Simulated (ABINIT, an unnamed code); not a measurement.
Two runs on Sr3BiN (Pm-3m).

Symmetry: Pm-3m, No. 221, cubic system. Conventional cell: a = 5.235 Å, b = 5.235 Å, c = 5.235 Å, α = 90.00°, β = 90.00°, γ = 90.00°. Sr has 2 N at 2.62 Å nearest. Nearest to Bi lie 12 Sr at 3.70 Å. Nearest to N lie 6 Sr at 2.62 Å. Farther neighbours and most contacts between anions are not listed.

```
Sr Bi N
1.0
     5.23494    0.00000    0.00000
     0.00000    5.23494    0.00000
     0.00000    0.00000    5.23494
Sr Bi N
3 1 1
Direct
  0.50000 0.50000 0.00000
  0.00000 0.50000 0.50000
  0.50000 0.00000 0.50000
  0.00000 0.00000 0.00000
  0.50000 0.50000 0.50000
```

The cell and positions are those that the Materials Project relaxed with its own functionals (PBE, PBE+U or r2SCAN), kept fixed. Spin-orbit coupling is left out unless a run names it.

The first (ABINIT, G0W0 on LDA, norm-conserving files, 2×2×2 mesh, 203 bands, screening to 141.5 eV, Godby-Needs plasmon pole) moved the gap on the mesh from 0.26 eV to 0.47 eV.

**Question.** What gap does the second give (unnamed code, G0W0 on LDA, PAW, 2×2×2 mesh, 199 bands, screening to 141.5 eV, contour deformation)?

0.34 eV, that is −0.13 eV from the first. The starting gaps already differ by −0.11 eV, and the corrections by −0.01 eV.

In the G0W0 run levels were corrected at 1 k point alone, so a gap called «on the mesh» is the least over those, and an edge elsewhere would be missed.

The 2×2×2 mesh is coarse for this cell (its supercell is 10 Å along the shortest edge). The RPA ε∞ on it, from the LDA start, is 2357.50; such meshes misread the long-range screening, most where the gap is narrow.

Measured cost of this study's runs, whether or not they are used above (LDA, Sr3BiN, 5 atoms), on shared hosts:

| program | run | k-mesh | cutoff | bands | empty bands | screening cutoff | frequencies | hardware | wall time |
| --- | --- | --- | --- | --- | --- | --- | --- | --- | --- |
| unnamed code | G0W0 | 2×2×2 | 420 eV | – | 174 | 141.5 eV | contour deformation | 8 threads of Arm Neoverse V1 | 5.7 s |

Each time is that of one step. Some steps read the files of earlier runs, which need not all be listed here.

[Paths, hosts, dates, memory and timing lines, banners, echoed tables and standing remarks are left out of the program output.]

[Logs are printed without paths, hosts, clocks, repeated set-up lines and the standing remarks that a program may print on its own settings, such as how far it seeks lower states.]

[Runs of the session that timed out or met a known fault of the program may be left out.]

[Hosts, paths, dates, database ids (printed as entryN), source tags and the programs' standing remarks are cut or masked in the printed files.]

[G0W0 gaps are taken among the corrected bands and points alone; a level outside them can change the order at an edge.]

[Where the unnamed code stands beside ABINIT at settings called matched, ABINIT's density can come from a denser mesh and the files from another edition; pairs whose starting gaps differed by over 0.03 eV were left out, so agreement reads better than it is.]
